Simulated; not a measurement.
# Charge state 0 of Se_F in KPF6 (R-3), part 2 of 3

Wanted: the geometry of Se_F at charge 0 in KPF6 (R-3), and the states that it brings. We take a cell of 64 host atoms with 1 F taken out and 1 Se put in.

Plane-wave PAW DFT, PBEsol and LDA; relaxation and single points of a defect supercell.

So far: The structure; Relaxation, PBEsol.

## 3. Levels and charges at this geometry

Level of this step: plane-wave PAW DFT, PBEsol; single point of a neutral defect supercell on the structure relaxed with PBEsol.

Defect states can disperse in a cell of this size, so the energy is taken again at a 2×2×2 shifted mesh, on the relaxed structure. This run also reports how far each state near the gap is spread, and the spin density at the nuclei.

The sampling is now a 2×2×2 shifted mesh.

Contents of q0_M1.point/input.yaml:

```yaml
crystal:
  checkpoint: "../q0_M1.relax.run"
  host: checkpoint
basis:
  ecutwfc: 420
  xc_grid: 2
hamiltonian:
  xc: pbesol
kpoints:
  mp_grid: { grid: [2, 2, 2], shift: [0.5, 0.5, 0.5] }
magnetization:
  spin_polarized: true
  initial_magnetization: 1
  spin_locking: { lock_magnetization: hard }
scf:
  occupations: { method: fermi_dirac, width: 0.01 }
  max_iter: 60
output:
  forces: true
  eigenvalues: true
  charged_corrections:
    epsilon: [1.88, 1.88, 1.92]
    static_epsilon: [7.64, 7.64, 5.17]
    defect_position: [0.631754, 0.461405, 0.609064]
  eigenstates: { localisation: true }
  populations: true
  efg: {}
  band_densities: [{ bands: [v1, v1] }, { bands: [c1, c1] }]
  write_density: true
  write_potential: true
  volumetric_format: npy
checkpoint:
  read: "../q0_M1.relax.run"
  write: "../q0_M1.point.run"
  compress: false
  write_wavefunctions: false
  write_every: 100000
```

Launch:

```
$ dft run input.yaml --threads 4 --pin off --max-ram 6594MiB --backend cpu --events-out ev --progress --plain --runs-dir out
```

Numbers of over 12 decimals in the logs are rounded to 6 here.

Output:

```text
[...]
crystal.checkpoint: the structure is that of <dir>, a `relax` run, at its step 8: its result, under pbesol at a charge of 0 e; 64 atoms read, 0 with a starting moment; crystal.structure_sha256 for this input is
[...]
Crystal: 64 atoms, lattice volume = 872.245 Å³
Basis set: ecut = 420 eV, 17013 PW (Γ), exchange–correlation on 144×144×144 points (8 copies of the dense FFT grid, shifted against one another)
Bands: 293, of which v1, the nominal top of the filled ones, is band 229 counted from 1 (228 counted from 0)
Symmetry: 1 space group operations
[...]
k-points: 4 of 8 (time reversal used)
[...]
Stability of the state it starts from, as read at its close in the collinear treatment: not read negative (Ritz values of 1 − χ₀K, real part plus size of imaginary part, from 1.0 to 1.1, by its mixing steps under no symmetry); [...]
Starting moments: Σ|m| = 1 μB on 64 of 64 sites; this step starts from the density that it was given
[...]
iter 1 solved again at ethr=1.87e-7 eV; its pass at ethr=3.10e-3 eV (dr2=8.54e-4 eV) is discarded
[...]
SCF iter   5: F=-61138.364684 eV  HF=-61138.364684 eV  |F-HF|=3.46e-8  |Δ(HF+E_count)|=   9.86e-8  Δρ=1.48e-6 (↑1.47e-6 ↓1.48e-6)  dr2=5.05e-8  dr2_m=2.51e-10  M=1.000 μB ∫|m|=1.102 μB  ethr=2.19e-11  ⟨swp⟩=15.4  Hψ=17013  notcnv=0
SCF 1 converged in 5 iterations: F = -61138.364684 eV  dr2 = 5.05e-8
[...]
SCF converged after 5 iterations
Magnetization: 1.0000 μB (229.0000 up, 228.0000 down)
Absolute magnetization: 1.0746 μB (∫|ρ↑−ρ↓|, with the PAW one-centre terms)
[...]
Per-site moments (μB) at R_I (Å): [(7.671264168919633e-5, 1.126773), (-2.1636264268034674e-6, 0.667303), (1.7571175195315664e-5, 0.668004), [... 61 left out ...]
Free energy (F): -61138.364684 eV
[...]
Internal energy: -61138.364684 eV  (E = F + TS)
E sigma→0 (E₀):  -61138.364684 eV
Fermi energy:    4.130625 (↑ 5.837354, ↓ 4.130625) eV
[...]
--- Forces (eV/Å), atoms counted from 1 ---
  atom   1  K      0.00294140    -0.00073881    -0.01015620
  atom   2  P      0.00844663    -0.00164357     0.01014142
  [... 11 atoms left out ...]
  atom  14  F      0.00289467     0.00473367     0.00716861
  [... 17 atoms left out ...]
  atom  32  F     -0.00891209    -0.00065990     0.00291710
  [... 4 atoms left out ...]
  atom  37  F      0.00377134    -0.00019254    -0.00299496
  [... 3 atoms left out ...]
  atom  41  K     -0.00646658     0.00850333    -0.00580426
  [... 1 atom left out ...]
  atom  43  Se     0.00133792    -0.00602242    -0.01950333
  [... 1 atom left out ...]
  atom  45  F      0.00079167     0.00003418     0.00403331
  atom  46  F      0.00233462    -0.00163569     0.00042710
  [... 5 atoms left out ...]
  atom  52  F     -0.01036652     0.01272492     0.00303154
  [... 4 atoms left out ...]
  atom  57  K     -0.00367272     0.00326529     0.00351778
  atom  58  P      0.00536923     0.00653666     0.01193407
  [... 6 atoms left out ...]
  max |Σ_I F_I| component: 1.22e-4 eV/Å
--- PAW observables at the nuclei: V_zz in 10²¹ V/m², potentials from the cell's mean, atoms counted from 1 ---
  [... 26 lines on atoms farther from the defect left out ...]
  atom  14  F  V_zz =   +17.975087   η = 0.1630   by run symmetry: allowed
            electrostatic potential = -733.994467 V   contact ρ = 3110.529407 e/Å³   contact ρ_s (e/Å³): all electrons +0.030494, valence +0.047791
  [... 34 lines on atoms farther from the defect left out ...]
  atom  32  F  V_zz =   +18.295082   η = 0.0504   by run symmetry: allowed
[...]
atom  37  F  V_zz =   +17.906703   η = 0.1585   by run symmetry: allowed
[...]
atom  41  K  V_zz =    -0.896391   η = 0.2286   by run symmetry: allowed
[...]
atom  43  Se V_zz =   -61.814872   η = 0.6035   by run symmetry: allowed
[...]
atom  45  F  V_zz =   +18.435016   η = 0.0380   by run symmetry: allowed
[...]
atom  46  F  V_zz =   +18.430719   η = 0.0332   by run symmetry: allowed
[...]
atom  52  F  V_zz =   +18.270311   η = 0.0265   by run symmetry: allowed
[...]
atom  57  K  V_zz =    -1.671666   η = 0.1591   by run symmetry: allowed
[...]
atom  58  P  V_zz =    -3.721091   η = 0.0050   by run symmetry: allowed
[...]
--- Band table (eV; the first three rows and the last of 8) ---
[...]
[... further k-points left out ...]
--- Löwdin populations: 64 sites ---
  site symbol       q [e]    m [muB]
     0      K      8.1902    -0.0002
     1      P      2.6019    -0.0000
  [... 11 atoms left out ...]
    13      F      7.4646     0.0071
  [... 17 atoms left out ...]
    31      F      7.4576     0.0112
  [... 4 atoms left out ...]
    36      F      7.4636     0.0080
  [... 3 atoms left out ...]
    40      K      8.1992    -0.0010
  [... 1 atom left out ...]
    42     Se     16.1125     0.9313
  [... 1 atom left out ...]
    44      F      7.4501     0.0171
    45      F      7.4503     0.0144
  [... 5 atoms left out ...]
    51      F      7.4588     0.0086
  [... 4 atoms left out ...]
    56      K      8.1980    -0.0011
    57      P      2.8902    -0.0116
  [... 6 atoms left out ...]
  spilling = 0.008392 (of n_electrons = 457.000000)
--- Band densities, each state counted as filled ---
  window                                       electrons  max residual (eV)  cut levels
  bands: [v1, v1]                    1.000000 + 1.000000             2.8e-4           0
  bands: [c1, c1]                    1.000000 + 1.000000             2.8e-4           0
```

The job ended after 4.6 min (4 threads of Arm Neoverse N1, shared host; peak memory 4.9 GiB; 18 min of CPU time).

Reading the cycles: dr2 is the Hartree energy of the density residual (eV), the measure of convergence; HF is the Harris–Foulkes estimate of the energy, which meets the free energy F at convergence.

Under PBEsol at a 2×2×2 shifted mesh the largest force component on this structure is 0.02 eV/Å.

States next to the filling edge at the first k-point, on the run's own zero (eigenstates.tsv). The participation number counts the atoms that a state is spread over, of 64; bands count from 0.

```csv
spin,band,energy (eV),occupation,participation,largest share on,share
down,222,0.541,1.00,26.5,F37,0.08
down,223,0.555,1.00,18.6,F64,0.09
down,224,0.612,1.00,18.2,F63,0.08
down,225,0.687,1.00,29.6,F3,0.06
down,226,2.074,1.00,4.3,Se43,0.43
down,227,3.804,1.00,1.7,Se43,0.76
down,228,4.457,0.00,1.7,Se43,0.75
down,229,8.386,0.00,9.1,Se43,0.22
down,230,8.800,0.00,45.1,Se43,0.07
down,231,9.302,0.00,34.2,P10,0.07
down,232,9.361,0.00,42.7,P18,0.07
up,223,0.546,1.00,20.4,F64,0.09
up,224,0.608,1.00,18.5,F63,0.08
up,225,0.680,1.00,28.7,F63,0.07
up,226,1.881,1.00,4.3,Se43,0.43
up,227,3.057,1.00,1.8,Se43,0.74
up,228,3.494,1.00,1.7,Se43,0.77
up,229,8.242,0.00,7.0,Se43,0.25
up,230,8.767,0.00,53.1,Se43,0.04
up,231,9.293,0.00,34.8,P10,0.07
up,232,9.358,0.00,43.1,P18,0.07
up,233,9.433,0.00,24.7,P2,0.13
```

Under PBEsol at the first k-point of a 2×2×2 shifted mesh, the highest filled state is spin down, spread over 2 of 64 atoms, and the lowest empty one, 0.65 eV above it, is spin down, spread over 2 of 64 atoms.

Löwdin populations of the atoms near the centre, and their excess over far atoms of the same element, which can also hold differences between inequivalent host sites (the log counts sites from 0):

```csv
atom,distance from the centre (Å),electrons,excess
Se43,0.33,16.113,-
P58,1.94,2.890,0.288
F37,2.55,7.464,0.008
F14,2.55,7.465,0.009
F32,2.58,7.458,0.002
F52,2.58,7.459,0.003
F45,2.98,7.450,-0.005
F46,3.04,7.450,-0.005
```

The largest moments in the atoms' spheres: Se43 0.42, F45 0.02, F46 0.02, F32 0.01, F52 0.01, F37 0.01 μB.

Contact couplings A = (2/3) μ0 ge μB gN μN ρs / (2S h), for each element's most abundant magnetic isotope:

```csv
atom,isotope,distance from the centre (Å),contact spin density (e/Å³),A (MHz)
F45,19F,2.98,0.266,166.0
F46,19F,3.04,0.178,111.2
P58,31P,1.94,-0.399,-107.0
Se43,77Se,0.33,-0.632,-80.1
F32,19F,2.58,0.0543,33.9
F37,19F,2.55,0.0373,23.3
F52,19F,2.58,0.0341,21.3
F64,19F,3.40,0.0336,21.0
F14,19F,2.55,0.0305,19.0
F60,19F,3.52,0.0237,14.8
```

Spin density in the ac plane at fractional y = 0.463, through the centre, with atoms of F and P and Se within 0.45 Å of it.

Values in e/Å³, 13 rows by 16 columns, each cell a mean:
```
 0.00  0.00  0.00  0.00  0.00  0.00  0.00  0.00  0.00  0.00  0.00  0.00  0.00  0.00  0.00  0.00
 0.00  0.00  0.00  0.00  0.00  0.00  0.00  0.00  0.00  0.00  0.00  0.00  0.00  0.00  0.00  0.00
 0.00  0.00  0.00  0.00  0.00  0.00  0.00  0.00  0.00  0.02  0.03  0.01  0.00  0.00  0.00  0.00
 0.00  0.00  0.00  0.00  0.00  0.00  0.00  0.01  0.05  0.18  0.17  0.02  0.00  0.00  0.00  0.00
 0.00  0.00  0.00  0.00  0.00  0.00  0.00  0.01  0.08  0.18 -0.05  0.11  0.07  0.01  0.00  0.00
 0.00  0.00  0.00  0.00  0.00  0.00  0.00  0.00  0.01  0.02  0.16  0.23  0.07  0.01  0.00  0.00
 0.00  0.00  0.00  0.00  0.00  0.00  0.00  0.00 -0.01  0.01  0.05  0.04  0.01  0.00  0.00  0.00
 0.00  0.00  0.00  0.00  0.00  0.00  0.00  0.00  0.00  0.00  0.00  0.00  0.00  0.00  0.00  0.00
 0.00  0.00  0.00  0.00  0.00  0.00  0.00  0.00  0.00  0.00  0.00  0.00  0.00  0.00  0.00  0.00
 0.00  0.00  0.00  0.00  0.00  0.00  0.00  0.00  0.00  0.00  0.00  0.00  0.00  0.00  0.00  0.00
 0.00  0.00  0.00  0.00  0.00  0.00  0.00  0.00  0.00  0.00  0.00  0.00  0.00  0.00  0.00  0.00
 0.00  0.00  0.00  0.00  0.00  0.00  0.00  0.00  0.00  0.00  0.00  0.00  0.00  0.00  0.00  0.00
 0.00  0.00  0.00  0.00  0.00  0.00  0.00  0.00  0.00  0.00  0.00  0.00  0.00  0.00  0.00  0.00
```
Columns run along a (9.7 Å), rows up along c (9.7 Å). Atoms in or near the plane, at fractional coordinates: F at (0.13, 0.11), F at (0.13, 0.61), P at (0.00, 0.01), P at (0.00, 0.50), F at (0.62, 0.12), Se at (0.65, 0.64), P at (0.50, 0.00), P at (0.47, 0.48).

Valence density in the ac plane at fractional y = 0.463, through the centre, with atoms of F and P and Se within 0.45 Å of it. It is the smooth field of the valence electrons, not physical close to the nuclei.

Values in e/Å³, 13 rows by 16 columns, each cell a mean:
```
 1  1  0  0  0  0  1  1  1  1  0  0  0  0  1  1
 1  1  0  0  0  1  1  0  1  1  0  0  0  1  1  0
 0  0  0  0  0  0  0  0  0  0  0  0  0  0  0  0
 0  0  0  0  0  0  0  0  0  0  2  1  0  0  0  0
 0  3  6  1  0  0  0  0  0  3 22  6  0  0  0  0
 1  3  5  1  0  0  0  0  1  1  3  1  0  0  1  1
 1  1  0  0  0  0  1  1  1  0  0  0  0  0  1  1
 1  1  0  0  0  1  1  1  1  0  0  0  0  1  1  1
 1  0  0  0  0  1  1  0  1  0  0  0  0  1  0  0
 0  0  0  0  0  0  0  0  0  0  0  0  0  0  0  0
 0  1  2  0  0  0  0  0  0  1  2  0  0  0  0  0
 1  4  8  1  0  0  0  0  1  5  7  1  0  0  0  0
 1  1  1  0  0  0  1  1  1  1  1  0  0  0  1  1
```
Columns run along a (9.7 Å), rows up along c (9.7 Å). Atoms in or near the plane, at fractional coordinates: F at (0.13, 0.11), F at (0.13, 0.61), P at (0.00, 0.01), P at (0.00, 0.50), F at (0.62, 0.12), Se at (0.65, 0.64), P at (0.50, 0.00), P at (0.47, 0.48).

Electrostatic potential energy in the ac plane at fractional y = 0.463, through the centre, with atoms of F and P and Se within 0.45 Å of it. With pseudopotentials it is smooth inside the atoms' cores, unlike the true potential.

Ten even steps from '_' (-45 eV) to '@' (10 eV), each cell a mean:
```
__::**%%@@@@@@@@@@@@%%++______++%%@@@@@@@@@@@@@@##--__
==**%%@@@@@@@@@@@@@@%%##==--++##%%@@@@@@@@@@@@%%%%**==
####%%@@@@@@@@@@@@%%##%%%%######@@@@@@@@@@@@@@##%%%%%%
@@@@@@@@@@@@@@@@@@%%%%@@@@@@@@@@@@@@@@@@@@@@@@@@@@@@@@
@@@@@@@@@@@@@@@@@@@@@@@@@@@@@@@@@@@@@@@@@@@@@@@@@@@@@@
@@@@@@@@@@@@@@@@@@@@@@@@@@@@@@@@@@%%%%%%@@@@@@@@@@@@@@
@@@@@@@@@@@@@@@@@@@@@@@@@@@@@@%%**++++**%%@@@@@@@@@@@@
@@@@@@##**%%@@@@@@@@@@@@@@@@@@**++****++**@@@@@@@@@@@@
@@%%==....++@@@@@@@@@@@@@@@@%%++**####++**@@@@@@@@@@@@
####::__..**@@@@@@@@@@@@%%%%%%**++****++##@@@@@@@@%%##
::======++@@@@@@@@@@%%##****####**++**##@@@@@@@@%%**--
__..**%%@@@@@@@@@@@@##==....==##%%%%%%@@@@@@@@@@##--__
__::##%%@@@@@@@@@@%%**..____::##@@@@@@@@@@@@@@@@##--__
==++##@@@@@@@@@@@@%%##--__..++%%@@@@@@@@@@@@@@%%##**==
##**##@@@@@@@@@@%%####********%%@@@@@@@@@@@@%%##%%%%%%
%%%%@@@@@@@@@@@@##**##%%%%%%##@@@@@@@@@@@@@@@@%%@@@@@@
@@@@@@@@@@@@@@@@@@%%@@@@@@@@@@@@@@@@@@@@@@@@@@@@@@@@@@
@@@@@@@@@@@@@@@@@@@@@@@@@@@@@@@@@@@@@@@@@@@@@@@@@@@@@@
@@@@@@@@@@@@@@@@@@@@@@@@@@@@@@@@@@@@@@@@@@@@@@@@@@@@@@
@@@@%%++++%%@@@@@@@@@@@@@@@@@@@@**++##@@@@@@@@@@@@@@@@
@@%%--....**@@@@@@@@@@@@@@@@@@++....==@@@@@@@@@@@@@@@@
****::__..##@@@@@@@@@@%%%%####--__..++@@@@@@@@@@@@%%##
..--++++##@@@@@@@@@@%%##++::--++==**@@@@@@@@@@@@%%**::
____++%%@@@@@@@@@@@@%%++______==%%@@@@@@@@@@@@@@##--__
```
Columns run along a (9.7 Å; values clipped at the 3rd and 97th percentile), rows up along c (9.7 Å). Atoms in or near the plane, at fractional coordinates: F at (0.13, 0.11), F at (0.13, 0.61), P at (0.00, 0.01), P at (0.00, 0.50), F at (0.62, 0.12), Se at (0.65, 0.64), P at (0.50, 0.00), P at (0.47, 0.48).

## 4. Single point on the relaxed structure, LDA

LDA on the same structure is run to see how far the result rests on the functional, though not on the errors that semilocal functionals share; the sampling changes too, to the zone centre alone, so differences hold both changes.

The sampling is now the zone centre alone.

Contents of q0_M1.lda/input.yaml:

```yaml
crystal:
  checkpoint: "../q0_M1.relax.run"
  host: checkpoint
basis:
  ecutwfc: 420
  xc_grid: 2
hamiltonian:
  xc: lda
kpoints:
  mp_grid: { grid: [1, 1, 1] }
magnetization:
  spin_polarized: true
  initial_magnetization: 1
  spin_locking: { lock_magnetization: hard }
scf:
  occupations: { method: fermi_dirac, width: 0.01 }
  max_iter: 60
output:
  forces: true
  eigenvalues: true
  charged_corrections:
    epsilon: [1.88, 1.88, 1.92]
    static_epsilon: [7.64, 7.64, 5.17]
    defect_position: [0.631754, 0.461405, 0.609064]
checkpoint:
  write: "../q0_M1.lda.run"
  compress: false
  write_wavefunctions: false
  write_every: 100000
```

Output:

```text
[...]
Crystal: 64 atoms, lattice volume = 872.245 Å³
Basis set: ecut = 420 eV, 17013 PW (Γ), exchange–correlation on 144×144×144 points (8 copies of the dense FFT grid, shifted against one another)
Bands: 293, of which v1, the nominal top of the filled ones, is band 229 counted from 1 (228 counted from 0)
Symmetry: 1 space group operations
[...]
k-points: 1
[...]
Starting moments: Σ|m| = 1 μB on 1 of 64 sites
[...]
SCF iter   1: F=—  HF=-60556.013490 eV  |F-HF|=—  |Δ(HF+E_count)|=         —  Δρ=4.54e-2 (↑3.97e-2 ↓4.54e-2)  dr2=1.06e2  dr2_m=1.60e0  M=1.000 μB ∫|m|=1.056 μB  β_m=0.30  ethr=3.10e-3  ⟨swp⟩=10.0  Hψ=3382  notcnv=0  defer=11
[...]
--- Forces (eV/Å), atoms counted from 1 ---
  atom   1  K     -0.00699519     0.00683319     0.01315942
  atom   2  P      0.01283079    -0.00462970     0.01697765
  [... 11 atoms left out ...]
  atom  14  F     -0.06020499     0.26046206     0.12529905
  [... 17 atoms left out ...]
  atom  32  F      0.15709208     0.14035216    -0.19652259
  [... 4 atoms left out ...]
  atom  37  F     -0.23472075    -0.11592736     0.11389494
  [... 3 atoms left out ...]
  atom  41  K      0.06339956    -0.03732433     0.00312470
  [... 1 atom left out ...]
  atom  43  Se    -0.03937335     0.00693109    -0.04655933
  [... 1 atom left out ...]
  atom  45  F     -0.26418777    -0.13507328     0.18937052
  atom  46  F     -0.06181237     0.30141558     0.18925004
  [... 5 atoms left out ...]
  atom  52  F     -0.01290810    -0.20544193    -0.19853016
  [... 4 atoms left out ...]
  atom  57  K     -0.05252824     0.02844996     0.07235239
  atom  58  P     -0.10965489     0.06406862    -0.07476674
  [... 6 atoms left out ...]
  max |Σ_I F_I| component: 3.30e-5 eV/Å
--- Band table (eV) ---
[...]
[key lines of the parts left out:]
SCF converged after 13 iterations
Magnetization: 1.0000 μB (229.0000 up, 228.0000 down)
Free energy (F): -60512.792882 eV
Fermi energy:    3.779074 (↑ 5.349197, ↓ 3.779074) eV
```

It took 40 s on 4 threads; peak memory 1.6 GiB.

Under LDA at the zone centre alone the largest force component on this structure is 0.32 eV/Å, so it isn't at rest in these settings. Filled and empty levels lie 0.39 eV apart, against 0.65 eV under PBEsol at the same k-points.

The largest moments in the atoms' spheres: Se43 0.42, F45 0.02, F46 0.02, F32 0.01, F52 0.01, F37 0.01 μB.

[end of part 2 of 3]

[Logs are printed without paths, hosts, clocks, repeated set-up lines and the standing remarks that a program may print on its own settings, such as how far it seeks lower states.]

[Hosts, paths, dates, database ids (printed as entryN), source tags and the programs' standing remarks are cut or masked in the printed files.]

[A defect's name tells the site on which it was built; relaxed atoms can leave that site.]

[For some hosts the program warned that the k-mesh of the response run may be too coarse for force constants and the static dielectric constant; such warnings are not shown here.]
